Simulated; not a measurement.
# Angle-resolved view of trilayer T-CdBr2, part 2 of 3

How far below the vacuum do the levels of trilayer T-CdBr2 lie, and where along the normal do they sit?

DFT, PBEsol, plane-wave PAW, default files, scalar-relativistic (the session's first sound run).

So far, ionisation potential, upper face (eV): step 3 (relaxing the atoms) 7.10.

## 4. Bands by layer

The main run: bands along the zone's path, each state's share in the top and middle regions, the DOS and the planar potential.

Contents of input.yaml:

```yaml
crystal:
  lattice:
    - [3.95, 0.0, 0.0]
    - [-1.975, 3.420800345, 0.0]
    - [0.0, 0.0, 30.5583333332]
  atoms:
    - { symbol: Br, position: [0.6666666667, 0.3333333333, 0.7486022042] }
    - { symbol: Cd, position: [0.0, 0.0, 0.6976734626] }
    - { symbol: Br, position: [0.3333333333, 0.6666666667, 0.647062384] }
    - { symbol: Br, position: [0.0, 0.0, 0.5505669793] }
    - { symbol: Cd, position: [0.3333333333, 0.6666666667, 0.5] }
    - { symbol: Br, position: [0.6666666667, 0.3333333333, 0.4494330207] }
    - { symbol: Br, position: [0.3333333333, 0.6666666667, 0.352937616] }
    - { symbol: Cd, position: [0.6666666667, 0.3333333333, 0.3023265374] }
    - { symbol: Br, position: [0.0, 0.0, 0.2513977958] }
kpoints:
  mp_grid: { grid: [12, 12, 1] }
scf:
  occupations: { method: fermi_dirac, width: 0.02 }
  n_extra_bands: 14
hamiltonian:
  xc: pbesol
  pseudopotentials: { kind: paw }
output:
  forces: true
  write_potential: true
  volumetric_format: []
  efg: { contact_densities: true }
  dos:
    projected: true
    de: 0.05
    e_range: [-30, 12]
    method: { smearing: { sigma: 0.12, scheme: gaussian } }
  eigenstates:
    kpoints:
      - [0.33333333, 0.33333333, 0.0]
      - [0.31666667, 0.31666667, 0.0]
      - [0.3, 0.3, 0.0]
      - [0.28333333, 0.28333333, 0.0]
      - [0.26666667, 0.26666667, 0.0]
      - [0.25, 0.25, 0.0]
      # [... 40 more points ...]
      - [0.36666667, 0.26666667, 0.0]
      - [0.35, 0.3, 0.0]
    e_range: [-8.0, 6.0]
    unfold:
      supercell_matrix: [[1, 0, 0], [0, 1, 0], [0, 0, 1]]
      layers:
        axis: 3
        edges: [0.120501, 0.327632, 0.423765, 0.576235, 0.672367, 0.879499]
```

On the command line:

```sh
> dft run input.yaml --threads 4 --pin off --max-ram 12288MiB --backend cpu --events-out ev --progress --plain --runs-dir out
```

Numbers of over 12 decimals in the logs are rounded to 6 here.

The log of the run:

```text
[...]
Cd: output.efg is read without spin–orbit coupling, which moves field gradients at and beside such atoms by some per cent and up to a factor of two; PAW files take it under magnetization.noncollinear and magnetization.spin_orbit
[...]
Crystal: 9 atoms, lattice volume = 412.909 Å³
Basis set: ecut = 420 eV, 8179 PW (Γ), exchange–correlation on 54×54×432 points (8 copies of the dense FFT grid, shifted against one another)
Bands: 65, of which v1, the nominal top of the filled ones, is band 51 counted from 1 (50 counted from 0)
Symmetry: 12 space group operations
[...]
k-points: 19 of 144
[...]
SCF iter   1: F=—  HF=-40978.677081 eV  |F-HF|=—  |Δ(HF+E_count)|=         —  Δρ=2.76e-3  dr2=3.39e-2  ethr=1.77e-3  ⟨swp⟩=12.6  Hψ=6686  notcnv=0  defer=27
[...]
SCF iter   8: F=-40978.674531 eV  HF=-40978.674531 eV  |F-HF|=1.27e-9  |Δ(HF+E_count)|=   1.04e-8  Δρ=6.80e-7  dr2=2.97e-9  ethr=9.80e-11  ⟨swp⟩=11.0  Hψ=8282  notcnv=0
SCF 1 converged in 8 iterations: F = -40978.674531 eV  dr2 = 2.97e-9
[...]
WARN: The output density's exchange-correlation potential varies sharply where the density is thin. Do not read a vacuum level from v_tot or v_xc, or from such a field of the output density. On a cell that repeats whose density bears no net charge and no dipole along the vacuum's axis use v_es (v_loc + v_h of the components); under efield.dipole_correction with no amplitude use v_es + v_field, which holds any externa [...]
SCF converged after 8 iterations
Free energy (F): -40978.674531 eV
[...]
Internal energy: -40978.674531 eV  (E = F + TS)
E sigma→0 (E₀):  -40978.674531 eV
Fermi energy:    1.477195 eV
[...]
--- Forces (eV/Å), atoms counted from 1 ---
  atom   1  Br     0.00000000     0.00000000     0.05090411
  atom   2  Cd     0.00000000     0.00000000     0.05065365
  atom   3  Br     0.00000000    -0.00000000     0.02779000
  atom   4  Br    -0.00000000     0.00000000    -0.00987075
  atom   5  Cd     0.00000000     0.00000000     0.00000000
  atom   6  Br    -0.00000000    -0.00000000     0.00987075
  atom   7  Br     0.00000000     0.00000000    -0.02779000
  atom   8  Cd    -0.00000000    -0.00000000    -0.05065365
  atom   9  Br     0.00000000    -0.00000000    -0.05090411
  max |Σ_I F_I| component: 7.23e-20 eV/Å
--- PAW observables at the nuclei: V_zz in 10²¹ V/m², potentials from the cell's mean, atoms counted from 1 ---
  atom   1  Br V_zz =    -4.762405   η = 0.0000   by run symmetry: allowed
            electrostatic potential = -4902.516336 V   contact ρ = 292716.833292 e/Å³
  atom   2  Cd V_zz =    +0.831100   η = 0.0000   by run symmetry: allowed
            electrostatic potential = -7697.926588 V   contact ρ = 1034351.313680 e/Å³
  atom   3  Br V_zz =    -4.759452   η = 0.0000   by run symmetry: allowed
            electrostatic potential = -4902.473521 V   contact ρ = 292717.621575 e/Å³
  atom   4  Br V_zz =    -4.899091   η = 0.0000   by run symmetry: allowed
            electrostatic potential = -4902.474500 V   contact ρ = 292717.632982 e/Å³
  atom   5  Cd V_zz =    +0.980392   η = 0.0000   by run symmetry: allowed
            electrostatic potential = -7697.913530 V   contact ρ = 1034351.698195 e/Å³
  atom   6  Br V_zz =    -4.899091   η = 0.0000   by run symmetry: allowed
            electrostatic potential = -4902.474500 V   contact ρ = 292717.632982 e/Å³
  atom   7  Br V_zz =    -4.759452   η = 0.0000   by run symmetry: allowed
            electrostatic potential = -4902.473521 V   contact ρ = 292717.621575 e/Å³
  atom   8  Cd V_zz =    +0.831100   η = 0.0000   by run symmetry: allowed
            electrostatic potential = -7697.926588 V   contact ρ = 1034351.313680 e/Å³
  atom   9  Br V_zz =    -4.762405   η = 0.0000   by run symmetry: allowed
            electrostatic potential = -4902.516336 V   contact ρ = 292716.833292 e/Å³
--- Band table (eV; the first three rows and the last of 19) ---
  k-point 0: bands = [... 47 lower, -0.0895, -0.0895, -0.0455, -0.0455, 2.9065, 3.3932, 3.9666, 5.1354, ... 10 higher]
  k-point 1: bands = [... 47 lower, -0.1978, -0.1888, -0.0979, -0.0455, 3.2028, 3.6064, 4.0923, 5.4175, ... 10 higher]
  k-point 2: bands = [... 47 lower, -0.2337, -0.1455, -0.1229, -0.0512, 3.7986, 4.0232, 4.2810, 5.9019, ... 10 higher]
  k-point 18: bands = [... 47 lower, -0.5943, -0.5103, -0.4394, -0.4394, 4.4251, 4.4251, 4.4421, 6.9469, ... 10 higher]
```

Run time: 31 s. Hardware: 4 threads of Arm Neoverse V1, shared host; peak memory 1.3 GiB.

This step gave:

* free energy: -40978.6745 eV
* Fermi energy: 1.477 eV
* gap on the k-mesh: 2.921 eV
* zero of energy: valence-band maximum
* share of occupied states in no projected shell: 0.0081 of the occupied states in the window
* upper vacuum level less the lowest empty level (Kohn–Sham affinity): 4.181 eV

A(k,E), total over k along the path and E. Zero: valence-band maximum.

Ten even steps from '0' (0.0 eV⁻¹) to '9' (12.5 eV⁻¹), each cell a mean:
```
000000002200000232211222210000
000000000132123100011111100000
000000000001210000000000000000
333333332100000112221000012333
000000001211111210012222221000
000000000011111000000001000000
000000000000000000000000000000
000000000000000000000000000000
000000000000000000000000000000
000000000000000000000000000000
000000000001111000000000000000
333333456789998655555555544333
443345665777678875422211223344
001343246421112344555555432100
444334531000000013321222245544
665442100000000000132100011356
000000112222222221111233332100
333333221111111112233333333333
000000000000000000000000000000
000000000000000000000000000000
000000000000000000000000000000
000000000000000000000000000000
```
Columns: k along the path (Å⁻¹) from 0 to 2.51; rows upwards: E (eV) from -6.21 to 6.33.

A(k,E), top over k along the path and E. Zero: valence-band maximum.

Ten even steps from '0' (0.01 eV⁻¹) to '9' (2.47 eV⁻¹), each cell a mean:
```
000000002200000232222222220000
000000000132123100001111000000
000000000001210000000000000000
333333332100000123321000012333
000000001221112221012333321000
000000000012221000000000000000
000000000000000000000000000000
000000000000000000000000000000
000000000000000000000000000000
000000000000000000000000000000
000000000001110000000000000000
333333346789998655555555554333
444445665786667986422222223344
002333256311111244555555532100
444345520000000012321122245554
665432000000000000123100012366
000001122222222222111233332100
333333221111111112233333333333
000000000000000000000000000000
000000000000000000000000000000
000000000000000000000000000000
000000000000000000000000000000
```
Columns: k along the path (Å⁻¹) from 0 to 2.51; rows upwards: E (eV) from -6.21 to 6.33.

A(k,E), middle over k along the path and E. Zero: valence-band maximum.

Ten even steps from '_' (0.01 eV⁻¹) to '@' (3.92 eV⁻¹), each cell a mean:
```
________________::::__________::::....__..............______
__________________..--::..::--..______............__________
______________________..::..________________________________
----------------::....______......::::......______....::----
________________..................____..::::..........______
____________________....__....______________......__________
____________________________________________________________
____________________________________________________________
____________________________________________________________
____________________________________________________________
______________________......________________________________
--------------==++##%%@@@@@@%%##++++++++++========----------
----------==****++**********####**==--::::::::::::----------
____..--==--::--++==::......::--========++========::::..____
====----::--====..______________..----::::::::::--==++++====
****++====--..______________________..::::..________..--++**
____....______......................____..::--------::::..__
----------::::::..................::::----------------------
____________________________________________________________
____________________________________________________________
____________________________________________________________
____________________________________________________________
```
Columns: k along the path (Å⁻¹) from 0 to 2.51; rows upwards: E (eV) from -6.21 to 6.33.

Peaks of A(k,E) at the labelled points: for each region the eleven nearest the zero at most, each over 6 % of that point's highest, and the highest may be left out; weight and spread sum the levels within three half widths or 0.3 eV, so near peaks share levels. Peaks of the spectral function, the first 40 of 86 rows:

```
point  weight on  E (eV)  A (1/eV)  weight near the peak  rms spread of levels (eV)
    K      total   -3.67     10.72                     3                      0.029
    K      total   -2.57     13.37                     6                      0.107
    K      total   -2.37     13.95                     6                      0.107
    K      total   -2.03     12.83                     3                      0.004
    K      total   -0.65     11.78                     6                      0.101
    K      total   -0.45     12.38                     6                      0.101
    K      total    4.45     11.77                     3                      0.008
    K        top   -3.67     2.455                 0.614                      0.006
    K        top   -2.55     2.164                 1.223                      0.098
    K        top   -2.37     3.481                 1.223                      0.098
    K        top   -2.03     2.622                 0.608                      0.004
    K        top   -0.57     2.511                  1.22                      0.095
    K        top   -0.49     2.537                  1.22                      0.095
    K        top    4.43      2.75                 0.697                      0.002
    K     middle   -3.73     3.835                 0.963                      0.009
    K     middle   -2.57     5.468                 1.747                      0.095
    K     middle   -2.37     2.497                 1.747                      0.095
    K     middle   -2.03     4.124                 0.984                      0.004
    K     middle   -0.67     3.564                 1.663                      0.118
    K     middle   -0.43     3.651                 1.663                      0.118
    K     middle    4.45     3.637                 0.916                      0.002
    Γ      total   -3.57     4.461                     2                      0.129
    Γ      total   -3.31     4.647                     3                      0.223
    Γ      total   -3.03     4.412                     2                      0.144
    Γ      total   -1.43     4.396                     1                          0
    Γ      total   -0.87     6.266                     3                      0.103
    Γ      total   -0.55     17.62                     7                      0.104
    Γ      total   -0.33     9.483                    11                      0.213
    Γ      total   -0.07     19.02                     7                      0.098
    Γ      total    2.91     4.104                     1                          0
    Γ      total    3.41     4.205                     1                          0
    Γ      total    3.97     4.104                     1                          0
    Γ        top   -3.57     0.657                 0.454                      0.116
    Γ        top   -3.31     1.405                 0.679                      0.195
    Γ        top   -3.03     1.014                  0.55                      0.142
    Γ        top   -1.43     0.799                  0.18                          0
    Γ        top   -0.87      1.49                 0.423                      0.101
    Γ        top   -0.55     3.297                 1.122                       0.09
    Γ        top   -0.33     1.673                 2.238                      0.217
    Γ        top   -0.07     4.148                 1.402                      0.088
```

The DOS has structure finer than the step of the table below, so its rows give means over 1 eV, whole bins alone (the curve runs from -15.8 to 7.82 eV). Peaks (eV: height): total -13.4: 33.4, -6.7: 70.5, -3.6: 12.0, -0.2: 16.2; Br 4p -3.6: 7.67, -1.5: 11.5, -0.2: 15.4, 4.2: 3.45; Cd 4d -6.7: 68.3; Cd 5s -13.7: 0.871, -3.6: 3.52, 4.2: 5.73; Cd 5p* 6.9: 6.39, 7.7: 10.8.

* holds the states left over by the projection beside any projected weight of its own. Table of DOS by E, zero at the valence-band maximum; means over each step; values in states/eV/cell:

```csv
E (eV),total,Br 4p,Cd 4d,Cd 5s,Cd 5p*,Br 4s
-15,0,0,0,0,0,0
-14,3.92,0.0260,0.0325,0.370,7.7e-4,3.49
-13,8.08,0.0356,0.175,0.105,0.00157,7.75
-12,0,0,0,0,0,0
-11,0,0,0,0,0,0
-10,0,0,0,0,0,0
-9,0,0,0,0,0,0
-8,0,0,0,0,0,0
-7,28.6,0.913,27.4,0.0310,0.0266,0.182
-6,1.41,0.0190,1.38,7.4e-4,6.6e-4,0.0132
-5,0,0,0,0,0,0
-4,3.88,2.49,0.116,1.15,0.0192,0.115
-3,5.32,4.38,0.107,0.560,0.115,0.156
-2,8.00,7.55,0.128,0.0478,0.247,0.0288
-1,10.7,10.2,0.251,0.0303,0.192,0.0208
0,8.11,7.70,0.351,0.00437,0.0477,0.00493
1,0,0,0,0,0,0
2,0,0,0,0,0,0
3,0.207,0.0586,1.9e-4,0.117,0.0138,0.0176
4,5.35,1.77,0.00377,2.98,0.411,0.184
5,0.636,0.158,2.6e-4,0.252,0.218,0.00812
6,3.08,0.0714,5.5e-4,0.0447,2.96,0.00757
7,5.18,0.124,0.00101,0.0397,5.01,0.00537
```

Simulated valence spectra by photon energy, shown to 13 eV, since a deeper line would dwarf them at some energies; the 100 % can be that line's tail at the edge; this run's widths, added to any smearing of the DOS itself: Gaussian 0.3 eV, Lorentzian 0.1 eV plus 0.03 an eV of depth. Intensity against binding energy, zero at the valence-band maximum; values in % of the maximum within 13 eV:

```
binding energy (eV)  21.2 eV  40.8 eV  1486.7 eV  5950 eV  9251.7 eV
                 -1     1.38    0.164      0.311    0.623      0.826
                  0     55.6     4.00       10.0     21.1       27.1
                  1     65.7     4.50       10.9     23.5       30.5
                  2     52.4     3.47       8.91     19.6       25.7
                  3     27.6     2.05       5.29     12.7       18.1
                  4     12.3     1.43       3.30     8.73       13.8
                  5     1.32     1.43       1.56     1.98       2.37
                  6     2.95     8.75       8.70     8.93       9.18
                  7     22.7     68.2       69.2     69.5       69.4
                  8     1.08     2.89       2.99     3.31       3.66
                  9    0.376    0.852      0.950     1.39       1.90
                 10    0.208    0.416      0.561     1.28       2.11
                 11    0.138    0.266      0.542     1.94       3.59
                 12        -    0.249       1.04     5.11       9.89
```

Maxima picked by a test of local sharpness, so broad peaks and shoulders can be missing; peaks within 0.45 eV of a curve's cut are left out. Valence peaks, by row:

```csv
photon energy (eV),binding energy (eV),height (% of the maximum within 13 eV),main shell,its share (%)
21.2,6.759,31,Cd 4d,74.38
21.2,3.559,37.02,Br 4p,99.25
21.2,1.509,72.88,Br 4p,99.69
21.2,0.3588,100,Br 4p,99.53
40.8,6.759,100,Cd 4d,99.52
40.8,1.509,4.725,Br 4p,88.38
40.8,0.3588,7.745,Br 4p,74.82
1487,13.41,19.97,Br 4s,95.46
1487,6.759,100,Cd 4d,98.24
1487,3.559,8.555,Br 4p,67.71
1487,1.509,11.94,Br 4p,94.27
1487,0.3588,17.17,Br 4p,89.04
5950,13.41,111.8,Br 4s,98.27
5950,6.759,100,Cd 4d,94.28
5950,3.559,25.05,Br 4p,51.32
5950,1.509,26.22,Br 4p,94.76
5950,0.3588,35.73,Br 4p,94.24
9252,13.41,219.9,Br 4s,98.54
9252,6.759,100,Cd 4d,90.58
9252,3.559,40.76,Br 4p,40.77
9252,1.509,34.26,Br 4p,93.7
9252,0.3588,45.77,Br 4p,95.01
```

The planar mean, electrostatic potential oscillates, so the rows of the table below give means over windows of 1 Å about each position, cut where the curve ends. Its maxima inside the range that stand out by 2 % of the span (Å: eV): 8.5: -1.22, 9.9: -1.30, 12.3: 6.34, 14.6: -1.31, 16.0: -1.31, 18.3: 6.34, 20.7: -1.30, 22.1: -1.22. Its minima: 7.8: -6.51, 9.2: -3.09, 10.8: -6.61, 13.7: -6.56, 15.3: -3.12, 16.8: -6.56, 19.8: -6.61, 21.4: -3.09, 22.8: -6.51.

From the valence-band maximum. Planar mean, electrostatic potential against z; means over each step:

| z (Å) | planar mean, electrostatic potential (eV) |
| --- | --- |
| 0 | 7.10 |
| 1 | 7.10 |
| 2 | 7.10 |
| 3 | 7.10 |
| 4 | 7.10 |
| 5 | 7.09 |
| 6 | 6.81 |
| 7 | 1.24 |
| 8 | -4.55 |
| 9 | -2.36 |
| 10 | -2.60 |
| 11 | -3.91 |
| 12 | 5.49 |
| 13 | 1.74 |
| 14 | -4.82 |
| 15 | -2.37 |
| 16 | -2.52 |
| 17 | -4.20 |
| 18 | 5.33 |
| 19 | 2.18 |
| 20 | -4.95 |
| 21 | -2.31 |
| 22 | -2.26 |
| 23 | -4.51 |
| 24 | 5.30 |
| 25 | 7.03 |
| 26 | 7.10 |
| 27 | 7.10 |
| 28 | 7.10 |
| 29 | 7.10 |
| 30 | 7.10 |

Shapes are the site's partial DOS without matrix elements, which overweights lines from ligand s bands. The intensity by emission energy less the core level's binding energy, zero at the valence-band maximum; read off at these points; values in % of the unpolarised maximum:

```csv
emission energy less the core level's binding energy (eV),Br K-beta valence,"Br K-beta valence, E along x","Br K-beta valence, E along y","Br K-beta valence, E along z",Br L3-N1
-15.0,1.58,1.53,1.53,1.67,24.9
-14.0,1.93,1.85,1.85,2.10,76.6
-13.0,2.27,2.19,2.19,2.43,84.8
-12.0,2.64,2.61,2.61,2.71,28.3
-11.0,3.23,3.23,3.23,3.21,10.8
-10.0,4.17,4.21,4.21,4.08,5.61
-9.0,5.73,5.84,5.84,5.53,3.55
-8.0,8.51,8.73,8.73,8.09,2.84
-7.0,12.5,12.8,12.8,11.9,3.48
-6.0,16.6,16.9,16.9,16.0,2.57
-5.0,25.4,25.8,25.8,24.5,1.81
-4.0,44.1,44.8,44.8,42.8,2.95
-3.0,67.7,68.9,68.9,65.5,3.05
-2.0,90.0,91.2,91.2,87.7,1.58
-1.2,99.8,99.1,99.1,101,1.14
-1.0,99.8,98.5,98.5,102,1.05
0.0,78.6,75.9,75.9,84.1,0.660
1.0,42.5,40.9,40.9,45.7,0.447
```

Window up to 7.8 eV. Shell moments, by row:

| element | shell | occupied states an atom | centre of occupied part (eV) | rms width of occupied part (eV) | centre up to the window's top (eV) | rms width up to the window's top (eV) |
| --- | --- | --- | --- | --- | --- | --- |
| Br | 4s | 1.96 | -13.05 | 1.895 | -12.72 | 3.001 |
| Br | 4p | 5.551 | -1.665 | 1.496 | -1.277 | 2.095 |
| Cd | 5s | 0.7652 | -5.636 | 4.14 | 0.271 | 5.5 |
| Cd | 5p* | 0.2173 | -2.018 | 1.48 | 6.392 | 2.148 |
| Cd | 4d | 9.991 | -6.639 | 1.135 | -6.637 | 1.148 |

Recipe: projected DOS times atomic cross section and asymmetry factor (linear light, 0° from the polarisation), occupied states only, Fermi edge at 20 K, a Lorentzian width of 0.1 eV growing by 0.03 eV per eV of binding energy, and a resolution of 0.3 eV. Each atom is damped by exp[−depth/(λ cos θ)], θ = 60° from the normal, λ from the universal curve. Curves are cut 10 eV under the photon energy, above any shell that the free atom's threshold puts out of reach, or at the lower edge of the window: 11.2 eV at 21.2 eV, 15.8 eV at 40.8 eV, 15.8 eV at 1486.7 eV, 15.8 eV at 5950 eV and 15.8 eV at 9251.7 eV. A star in tables and legends marks shells that hold the states left over by the projection (0.8 % of the filled ones), a stand-in for orbitals that the files don't project on. Matrix elements of the solid and inelastic losses aren't modelled, nor non-dipole terms, which matter above 3 keV.

How the area divides among the shells (%):

```csv
shell,21.2 eV,40.8 eV,1486.7 eV,5950 eV,9251.7 eV
Br 4s,0.0,1.6,14.9,41.9,54.8
Br 4p,92.2,13.2,25.5,27.6,23.7
Cd 5s,0.0,0.1,0.8,2.7,3.8
Cd 4d,7.7,85.0,58.7,27.5,17.5
```

[end of part 2 of 3]

[Logs are printed without paths, hosts, clocks, repeated set-up lines and the standing remarks that a program may print on its own settings, such as how far it seeks lower states.]

[Hosts, paths, dates, database ids (printed as entryN), source tags and the programs' standing remarks are cut or masked in the printed files.]

[Maps of the electrostatic potential energy from the program leave out the sawtooth potential of an applied field or a dipole correction, so their vacuum need not be flat; work functions include it.]
